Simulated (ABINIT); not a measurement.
# H6PbCNCl3 (Pm): changed settings of a GW run in ABINIT

Aim: change inputs of a GW run on H6PbCNCl3 (Pm) and see what moves.

Calculated with ABINIT 10.8.3; LDA and many-body steps on it, plane waves.

**1. The structure**

Symmetry: Pm, No. 6, monoclinic system. Conventional cell: a = 5.753 Å, b = 5.765 Å, c = 5.855 Å, α = 90.00°, β = 90.03°, γ = 90.00°. Nearest to H lie 1 C at 1.09 Å. H has 1 N at 1.04 Å nearest. Nearest to H lie 1 N at 1.04 Å. Nearest to Pb lie 6 Cl at 2.88 to 2.99 Å. C has 3 H at 1.09 Å and 1 N at 1.49 Å nearest. Farther neighbours and most contacts between anions are not listed.

The cell and positions are those that the Materials Project relaxed with its own functionals (PBE, PBE+U or r2SCAN), kept fixed. Spin-orbit coupling is left out unless a step names it.

**2. Screening, 2×2×2 mesh, 145 bands, screening to 108.8 eV**

This step: ABINIT 10.8.3; RPA screening on LDA, plane waves, norm-conserving pseudopotentials.

The RPA dielectric matrix is built and inverted for each q.

Contents of run.abi:

```
acell 3*1.0 Angstrom
rprim 
  5.752832000000 0.000000000000 0.000000000000
  0.000000000000 5.764671000000 0.000000000000
  -0.002604000000 0.000000000000 5.855201000000
ntypat 5
znucl 1 82 6 7 17
natom 12
typat 1 1 1 1 1 1 2 3 4 5 5 5
xred 
  0.879476000000 0.500000000000 0.790423000000
  0.813252000000 0.344072000000 0.047387000000
  0.813252000000 0.655928000000 0.047387000000
  0.229661000000 0.354316000000 0.978538000000
  0.229661000000 0.645684000000 0.978538000000
  0.170957000000 0.500000000000 0.216412000000
  0.473988000000 0.000000000000 0.483874000000
  0.894268000000 0.500000000000 0.976848000000
  0.144932000000 0.500000000000 0.040731000000
  0.427891000000 0.000000000000 0.975558000000
  0.429192000000 0.500000000000 0.520036000000
  0.971826000000 0.000000000000 0.439660000000
pp_dirpath "pseudos"
pseudos "H.upf, Pb.upf, C.upf, N.upf, Cl.upf"
ecut 37
ngkpt 2 2 2
nshiftk 1
shiftk 0 0 0
kptopt 1
chksymbreak 0
istwfk *1
occopt 1
irdwfk 1
optdriver 3
nband 145
ecuteps 4
inclvkb 2
awtr 1
symchi 1
indata_prefix "in"
outdata_prefix "out"
tmpdata_prefix "tmp"
```

The run is started by

```sh
$ OMP_NUM_THREADS=1 mpirun -n 8 abinit run.abi > log
```

Log:

```text
.Version 10.8.3 of ABINIT. v10.8.2 released Aug 2026.

 Symmetries : space group Pm (#  6); Bravais mP (primitive monocl.)
[... echo of the input left out ...]
== DATASET  1 ==================================================================
-   mpi_nproc: 8, omp_nthreads: 1 (-1 if OMP is not activated)

--- !DatasetInfo
iteration_state: {dtset: 1, }
dimensions: {natom: 12, nkpt: 8, mband: 145, nsppol: 1, nspinor: 1, nspden: 1, mpw: 14134, }
cutoff_energies: {ecut:  37.0, pawecutdg:  -1.0, }
electrons: {nelect:   5.00000000E+01, charge:   0.00000000E+00, occopt:   1.00000000E+00, tsmear:   1.00000000E-02, }

 SCREENING: Calculation of the susceptibility and dielectric matrices

 Based on a program developped by R.W. Godby, V. Olevano, G. Onida, and L. Reining.
 Incorporated in ABINIT by V. Olevano, G.-M. Rignanese, and M. Torrent.
.Using double precision arithmetic ; gwpc =  8

[... cell and pseudopotentials left out ...]
--------------------------------------------------------------------------------

 ==== K-mesh for the wavefunctions ====
 Number of points in the irreducible wedge :     8
[... list of points left out ...]
 Together with  2 symmetry operations and time-reversal symmetry
 yields     8 points in the full Brillouin Zone.

 ==== Q-mesh for the screening function ====
 Number of points in the irreducible wedge :     8
[... list of points left out ...]
 Together with  2 symmetry operations and time-reversal symmetry
 yields     8 points in the full Brillouin Zone.

 setmesh: FFT mesh size selected  =    40x   40x   45
          total number of points  =        72000

 vcoul_init : cutoff-mode = AUXILIARY_FUNCTION
 q-points for optical limit:   1
     1)      0.000010    0.000020    0.000030

- screening: taking advantage of time-reversal symmetry
- Maximum band index for partially occupied states nbvw = 25
- Remaining bands to be divided among processors   nbcw = 120
- Number of bands treated by each node ~15

 Number of electrons calculated from density =   50.0000; Expected =   50.0000
 average of density, n =  0.038157
 r_s =    1.8427
 omega_plasma =   18.8427 [eV]

 calculating chi0 at frequencies [eV] :
  1    0.000000E+00    0.000000E+00
  2    0.000000E+00    1.884271E+01

--------------------------------------------------------------------------------
  q-point number  1        q = ( 0.000000, 0.000000, 0.000000) [r.l.u.]
--------------------------------------------------------------------------------
[... chi0 elements left out ...]
 For q-point:  0.000010 0.000020 0.000030
  dielectric constant =   5.0909
  dielectric constant without local fields =   5.8798

  Average fulfillment of the sum rule on Im[epsilon] for q-point    1 :     62.55  [%]
[... wings left out ...]
  q-point number  2        q = ( 0.500000, 0.000000, 0.000000) [r.l.u.]
--------------------------------------------------------------------------------
[... chi0 elements left out ...]
  Average fulfillment of the sum rule on Im[epsilon] for q-point    2 :     70.53  [%]

 [... 6 further q-points ...]
```

Wall time 94 s (8 MPI ranks of Arm Neoverse V2, shared host); peak memory 5.4 GiB.

This step gave:

| Item | Value |
| --- | --- |
| ε∞ with local fields, on this mesh, along the program's q direction | 5.091 |
| the same without local fields | 5.880 |
| plasma frequency | 18.84 eV |
| plane waves in the screening matrix | 485 |

Local fields lower ε∞ by 13 %. On a Γ-centred mesh this coarse the value itself is usually too large, while a short band sum pulls it down.

**3. Base**

The self-energy is evaluated for the states that the input lists, and the levels follow from it, in one-shot runs by the linearised quasiparticle equation.

This step: G0W0 on LDA, plane waves, norm-conserving pseudopotentials.

run.abi: that of step 2 with these lines changed.

```diff
@@ -33,8 +33,17 @@
 irdwfk 1
-optdriver 3
+optdriver 4
 nband 145
+gwcalctyp 0
+ecutsigx 37
+symsigma 1
+nkptgw 2
+kptgw 
+  0.5000000000 0.5000000000 0.5000000000
+  0.0000000000 0.0000000000 0.0000000000
+bdgw 
+  24 27
+  24 27
 ecuteps 4
-inclvkb 2
-awtr 1
-symchi 1
+irdscr 1
+ppmodel 1
 indata_prefix "in"
```

Log:

```text
.Version 10.8.3 of ABINIT. v10.8.2 released Aug 2026.

 Symmetries : space group Pm (#  6); Bravais mP (primitive monocl.)
[... echo of the input left out ...]
== DATASET  1 ==================================================================
-   mpi_nproc: 8, omp_nthreads: 1 (-1 if OMP is not activated)

--- !DatasetInfo
iteration_state: {dtset: 1, }
dimensions: {natom: 12, nkpt: 8, mband: 145, nsppol: 1, nspinor: 1, nspden: 1, mpw: 14134, }
cutoff_energies: {ecut:  37.0, pawecutdg:  -1.0, }
electrons: {nelect:   5.00000000E+01, charge:   0.00000000E+00, occopt:   1.00000000E+00, tsmear:   1.00000000E-02, }

 SIGMA: Calculation of the GW corrections

 Based on a program developped by R.W. Godby, V. Olevano, G. Onida, and L. Reining.
 Incorporated in ABINIT by V. Olevano, G.-M. Rignanese, and M. Torrent.
.Using double precision arithmetic ; gwpc =  8

[... cell and pseudopotentials left out ...]
--------------------------------------------------------------------------------

 ==== K-mesh for the wavefunctions ====
 Number of points in the irreducible wedge :     8
[... list of points left out ...]
 Together with  2 symmetry operations and time-reversal symmetry
 yields     8 points in the full Brillouin Zone.

 ==== Q-mesh for screening function ====
 Number of points in the irreducible wedge :     8
[... list of points left out ...]
 Together with  2 symmetry operations and time-reversal symmetry
 yields     8 points in the full Brillouin Zone.

 vcoul_init : cutoff-mode = AUXILIARY_FUNCTION
 q-points for optical limit:   1
     1)      0.000010    0.000020    0.000030
 setmesh: FFT mesh size selected  =    60x   60x   64
          total number of points  =       230400

 Number of electrons calculated from density =   50.0000; Expected =   50.0000
 average of density, n =  0.038157
 r_s =    1.8427
 omega_plasma =   18.8427 [eV]

 === KS Band Gaps ===
  >>>> For spin  1
   Minimum direct gap =   2.3818 [eV], located at k-point      :   0.5000  0.5000  0.5000
   Fundamental gap    =   2.3818 [eV], Top of valence bands at :   0.5000  0.5000  0.5000
                                       Bottom of conduction at :   0.5000  0.5000  0.5000
 SIGMA fundamental parameters:
 PLASMON POLE MODEL  1
 number of plane-waves for SigmaX                14083
 number of plane-waves for SigmaC and W            485
 number of plane-waves for wavefunctions         14083
 number of bands                                   145
 number of independent spin polarizations            1
 number of spinorial components                      1
 number of k-points in IBZ                           8
 number of q-points in IBZ                           8
 number of symmetry operations                       2
 number of k-points in BZ                            8
 number of q-points in BZ                            8
 number of frequencies for dSigma/dE                 9
 frequency step for dSigma/dE [eV]                0.25
 number of omega for Sigma on real axis              0
 max omega for Sigma on real axis  [eV]           0.00
 zcut for avoiding poles [eV]                     0.10

 EPSILON^-1 parameters (SCR file):
 dimension of the eps^-1 matrix on file            485
 dimension of the eps^-1 matrix used               485
 number of plane-waves for wavefunctions         14083
 number of bands                                   145
 number of q-points in IBZ                           8
 number of frequencies                               2
 number of real frequencies                          1
 number of imag frequencies                          1

 matrix elements of self-energy operator (all in [eV])

 Perturbative Calculation

--- !SelfEnergy_ee
iteration_state: {dtset: 1, }
kpoint     : [   0.500,    0.500,    0.500, ]
spin       : 1
KS_gap     :    2.382
QP_gap     :    3.927
Delta_QP_KS:    1.545
data: !SigmaeeData |
     Band     E0 <VxcDFT>   SigX SigC(E0)      Z dSigC/dE  Sig(E)    E-E0       E
       24  -1.408 -13.913 -18.255   3.125   0.769  -0.301 -14.848  -0.935  -2.344
       25  -0.282 -14.758 -17.481   1.946   0.788  -0.269 -15.370  -0.612  -0.894
       26   2.100 -10.321  -6.645  -2.536   0.818  -0.222  -9.388   0.933   3.033
       27   2.122 -10.260  -6.555  -2.548   0.820  -0.220  -9.312   0.948   3.070

--- !SelfEnergy_ee
iteration_state: {dtset: 1, }
kpoint     : [   0.000,    0.000,    0.000, ]
spin       : 1
KS_gap     :    5.552
QP_gap     :    7.554
Delta_QP_KS:    2.002
data: !SigmaeeData |
     Band     E0 <VxcDFT>   SigX SigC(E0)      Z dSigC/dE  Sig(E)    E-E0       E
       24  -1.589 -13.641 -18.013   3.150   0.767  -0.304 -14.578  -0.937  -2.526
       25  -1.562 -13.652 -18.010   3.140   0.767  -0.304 -14.587  -0.935  -2.497
       26   3.990  -7.968  -3.630  -3.067   0.840  -0.191  -6.901   1.067   5.057
       27   5.040 -11.053  -6.932  -2.879   0.803  -0.245 -10.055   0.997   6.037

== END DATASET(S) ==============================================================
================================================================================

 -outvars: echo values of variables after computation  --------
           etotal      0.0000000000E+00
            nband         145
             nkpt           8
          spgroup           6
 [... the other variables as echoed above ...]

 Calculation completed.
```

The job ended after 17 s (8 MPI ranks; peak memory 3.3 GiB; 2.2 min of CPU time).

Numbers from this step:

| Property | Result |
| --- | --- |
| G0W0 gap on the points computed | 3.927 eV |
| starting gap on the mesh | 2.382 eV |
| k of the valence top | 0.5, 0.5, 0.5 |
| k of the conduction bottom | 0.5, 0.5, 0.5 |
| Z at the valence top | 0.788 |
| Z at the conduction bottom | 0.818 |
| least direct G0W0 gap on the computed points | 3.927 eV |

The gap on the mesh goes from 2.38 eV to 3.93 eV, a correction of +1.55 eV.

**4. Smaller part of the screening matrix**

run.abi: that of step 3 with these lines changed.

```diff
@@ -45,3 +45,3 @@
   24 27
-ecuteps 4
+ecuteps 2
 irdscr 1
```

Log:

```text
.Version 10.8.3 of ABINIT. v10.8.2 released Aug 2026.

 Symmetries : space group Pm (#  6); Bravais mP (primitive monocl.)
[... echo of the input left out ...]
== DATASET  1 ==================================================================
-   mpi_nproc: 8, omp_nthreads: 1 (-1 if OMP is not activated)

--- !DatasetInfo
iteration_state: {dtset: 1, }
dimensions: {natom: 12, nkpt: 8, mband: 145, nsppol: 1, nspinor: 1, nspden: 1, mpw: 14134, }
cutoff_energies: {ecut:  37.0, pawecutdg:  -1.0, }
electrons: {nelect:   5.00000000E+01, charge:   0.00000000E+00, occopt:   1.00000000E+00, tsmear:   1.00000000E-02, }

 SIGMA: Calculation of the GW corrections

 Based on a program developped by R.W. Godby, V. Olevano, G. Onida, and L. Reining.
 Incorporated in ABINIT by V. Olevano, G.-M. Rignanese, and M. Torrent.
.Using double precision arithmetic ; gwpc =  8

[... cell and pseudopotentials left out ...]
--------------------------------------------------------------------------------

 ==== K-mesh for the wavefunctions ====
 Number of points in the irreducible wedge :     8
[... list of points left out ...]
 Together with  2 symmetry operations and time-reversal symmetry
 yields     8 points in the full Brillouin Zone.

 ==== Q-mesh for screening function ====
 Number of points in the irreducible wedge :     8
[... list of points left out ...]
 Together with  2 symmetry operations and time-reversal symmetry
 yields     8 points in the full Brillouin Zone.

 vcoul_init : cutoff-mode = AUXILIARY_FUNCTION
 q-points for optical limit:   1
     1)      0.000010    0.000020    0.000030
 setmesh: FFT mesh size selected  =    60x   60x   64
          total number of points  =       230400

 Number of electrons calculated from density =   50.0000; Expected =   50.0000
[...]
number of omega for Sigma on real axis              0
 max omega for Sigma on real axis  [eV]           0.00
 zcut for avoiding poles [eV]                     0.10

 EPSILON^-1 parameters (SCR file):
 dimension of the eps^-1 matrix on file            485
 dimension of the eps^-1 matrix used               179
 number of plane-waves for wavefunctions         14083
 number of bands                                   145
 number of q-points in IBZ                           8
 number of frequencies                               2
 number of real frequencies                          1
 number of imag frequencies                          1

 matrix elements of self-energy operator (all in [eV])

 Perturbative Calculation

--- !SelfEnergy_ee
iteration_state: {dtset: 1, }
kpoint     : [   0.500,    0.500,    0.500, ]
spin       : 1
KS_gap     :    2.382
QP_gap     :    3.845
Delta_QP_KS:    1.463
data: !SigmaeeData |
     Band     E0 <VxcDFT>   SigX SigC(E0)      Z dSigC/dE  Sig(E)    E-E0       E
       24  -1.408 -13.913 -18.255   3.154   0.777  -0.287 -14.836  -0.923  -2.332
       25  -0.282 -14.758 -17.481   2.011   0.796  -0.256 -15.325  -0.566  -0.848
       26   2.100 -10.321  -6.645  -2.583   0.820  -0.219  -9.424   0.897   2.997
[...]
--- !SelfEnergy_ee
iteration_state: {dtset: 1, }
kpoint     : [   0.000,    0.000,    0.000, ]
spin       : 1
KS_gap     :    5.552
QP_gap     :    7.514
Delta_QP_KS:    1.961
data: !SigmaeeData |
     Band     E0 <VxcDFT>   SigX SigC(E0)      Z dSigC/dE  Sig(E)    E-E0       E
[...]
26   3.990  -7.968  -3.630  -3.110   0.842  -0.187  -6.934   1.035   5.025
       27   5.040 -11.053  -6.932  -2.877   0.807  -0.239 -10.049   1.003   6.043

== END DATASET(S) ==============================================================
================================================================================

 -outvars: echo values of variables after computation  --------
           etotal      0.0000000000E+00
            nband         145
             nkpt           8
          spgroup           6
 [... the other variables as echoed above ...]

 Calculation completed.
```

Wall time 7.2 s (8 MPI ranks); peak memory 2.3 GiB.

Numbers from this step:

```yaml
g0w0_gap_on_the_points_computed: 3.845 eV
starting_gap_on_the_mesh: 2.382 eV
k_of_the_valence_top: 0.5, 0.5, 0.5
k_of_the_conduction_bottom: 0.5, 0.5, 0.5
z_at_the_valence_top: 0.796
z_at_the_conduction_bottom: 0.82
least_direct_g0w0_gap_on_the_computed_points: 3.845 eV
```

**5. Scissors in G**

run.abi: that of step 4 with these lines changed.

```diff
@@ -45,5 +45,6 @@
   24 27
-ecuteps 2
+ecuteps 4
 irdscr 1
 ppmodel 1
+mbpt_sciss 1.0 eV
 indata_prefix "in"
```

Log:

```text
.Version 10.8.3 of ABINIT. v10.8.2 released Aug 2026.

 Symmetries : space group Pm (#  6); Bravais mP (primitive monocl.)
[... echo of the input left out ...]
== DATASET  1 ==================================================================
-   mpi_nproc: 8, omp_nthreads: 1 (-1 if OMP is not activated)

--- !DatasetInfo
iteration_state: {dtset: 1, }
dimensions: {natom: 12, nkpt: 8, mband: 145, nsppol: 1, nspinor: 1, nspden: 1, mpw: 14134, }
cutoff_energies: {ecut:  37.0, pawecutdg:  -1.0, }
electrons: {nelect:   5.00000000E+01, charge:   0.00000000E+00, occopt:   1.00000000E+00, tsmear:   1.00000000E-02, }

 SIGMA: Calculation of the GW corrections

 Based on a program developped by R.W. Godby, V. Olevano, G. Onida, and L. Reining.
 Incorporated in ABINIT by V. Olevano, G.-M. Rignanese, and M. Torrent.
.Using double precision arithmetic ; gwpc =  8

[... cell and pseudopotentials left out ...]
--------------------------------------------------------------------------------

 ==== K-mesh for the wavefunctions ====
 Number of points in the irreducible wedge :     8
[... list of points left out ...]
 Together with  2 symmetry operations and time-reversal symmetry
 yields     8 points in the full Brillouin Zone.

 ==== Q-mesh for screening function ====
 Number of points in the irreducible wedge :     8
[... list of points left out ...]
 Together with  2 symmetry operations and time-reversal symmetry
 yields     8 points in the full Brillouin Zone.

 vcoul_init : cutoff-mode = AUXILIARY_FUNCTION
 q-points for optical limit:   1
     1)      0.000010    0.000020    0.000030
 setmesh: FFT mesh size selected  =    60x   60x   64
          total number of points  =       230400

 Number of electrons calculated from density =   50.0000; Expected =   50.0000
[...]
max omega for Sigma on real axis  [eV]           0.00
 zcut for avoiding poles [eV]                     0.10
 scissor energy [eV]                              1.00

 EPSILON^-1 parameters (SCR file):
 dimension of the eps^-1 matrix on file            485
 dimension of the eps^-1 matrix used               485
 number of plane-waves for wavefunctions         14083
 number of bands                                   145
 number of q-points in IBZ                           8
 number of frequencies                               2
 number of real frequencies                          1
 number of imag frequencies                          1

 matrix elements of self-energy operator (all in [eV])

 Perturbative Calculation

--- !SelfEnergy_ee
iteration_state: {dtset: 1, }
kpoint     : [   0.500,    0.500,    0.500, ]
spin       : 1
KS_gap     :    2.382
QP_gap     :    4.033
Delta_QP_KS:    1.651
data: !SigmaeeData |
     Band     E0 <VxcDFT>   SigX SigC(E0)      Z dSigC/dE  Sig(E)    E-E0       E
       24  -1.408 -13.913 -18.255   3.169   0.770  -0.299 -14.816  -0.903  -2.312
       25  -0.282 -14.758 -17.481   2.006   0.790  -0.266 -15.325  -0.566  -0.848
       26   2.100 -10.321  -6.645  -2.574   0.820  -0.219  -9.237   1.085   3.185
[...]
--- !SelfEnergy_ee
iteration_state: {dtset: 1, }
kpoint     : [   0.000,    0.000,    0.000, ]
spin       : 1
KS_gap     :    5.552
QP_gap     :    7.670
Delta_QP_KS:    2.118
data: !SigmaeeData |
     Band     E0 <VxcDFT>   SigX SigC(E0)      Z dSigC/dE  Sig(E)    E-E0       E
[...]
26   3.990  -7.968  -3.630  -3.082   0.840  -0.190  -6.753   1.215   5.205
       27   5.040 -11.053  -6.932  -2.913   0.805  -0.243  -9.886   1.167   6.207

== END DATASET(S) ==============================================================
================================================================================

 -outvars: echo values of variables after computation  --------
           etotal      0.0000000000E+00
            nband         145
             nkpt           8
          spgroup           6
 [... the other variables as echoed above ...]

 Calculation completed.
```

Elapsed: 17 s, on 8 MPI ranks; peak memory 3.3 GiB; 2.2 min of CPU time.

This step gave:

* G0W0 gap on the points computed: 4.033 eV
* starting gap on the mesh: 2.382 eV
* k of the valence top: 0.5, 0.5, 0.5
* k of the conduction bottom: 0.5, 0.5, 0.5
* Z at the valence top: 0.79
* Z at the conduction bottom: 0.82
* least direct G0W0 gap on the computed points: 4.033 eV

(Continued in part 2 of 2.)

[Paths, hosts, dates, memory and timing lines, banners, echoed tables and standing remarks are left out of the program output.]

[Logs are printed without paths, hosts, clocks, repeated set-up lines and the standing remarks that a program may print on its own settings, such as how far it seeks lower states.]

[Runs of the session that timed out or met a known fault of the program may be left out.]

[Hosts, paths, dates, database ids (printed as entryN), source tags and the programs' standing remarks are cut or masked in the printed files.]

[G0W0 gaps are taken among the corrected bands and points alone; a level outside them can change the order at an edge.]

[Where the unnamed code stands beside ABINIT at settings called matched, ABINIT's density can come from a denser mesh and the files from another edition; pairs whose starting gaps differed by over 0.03 eV were left out, so agreement reads better than it is.]
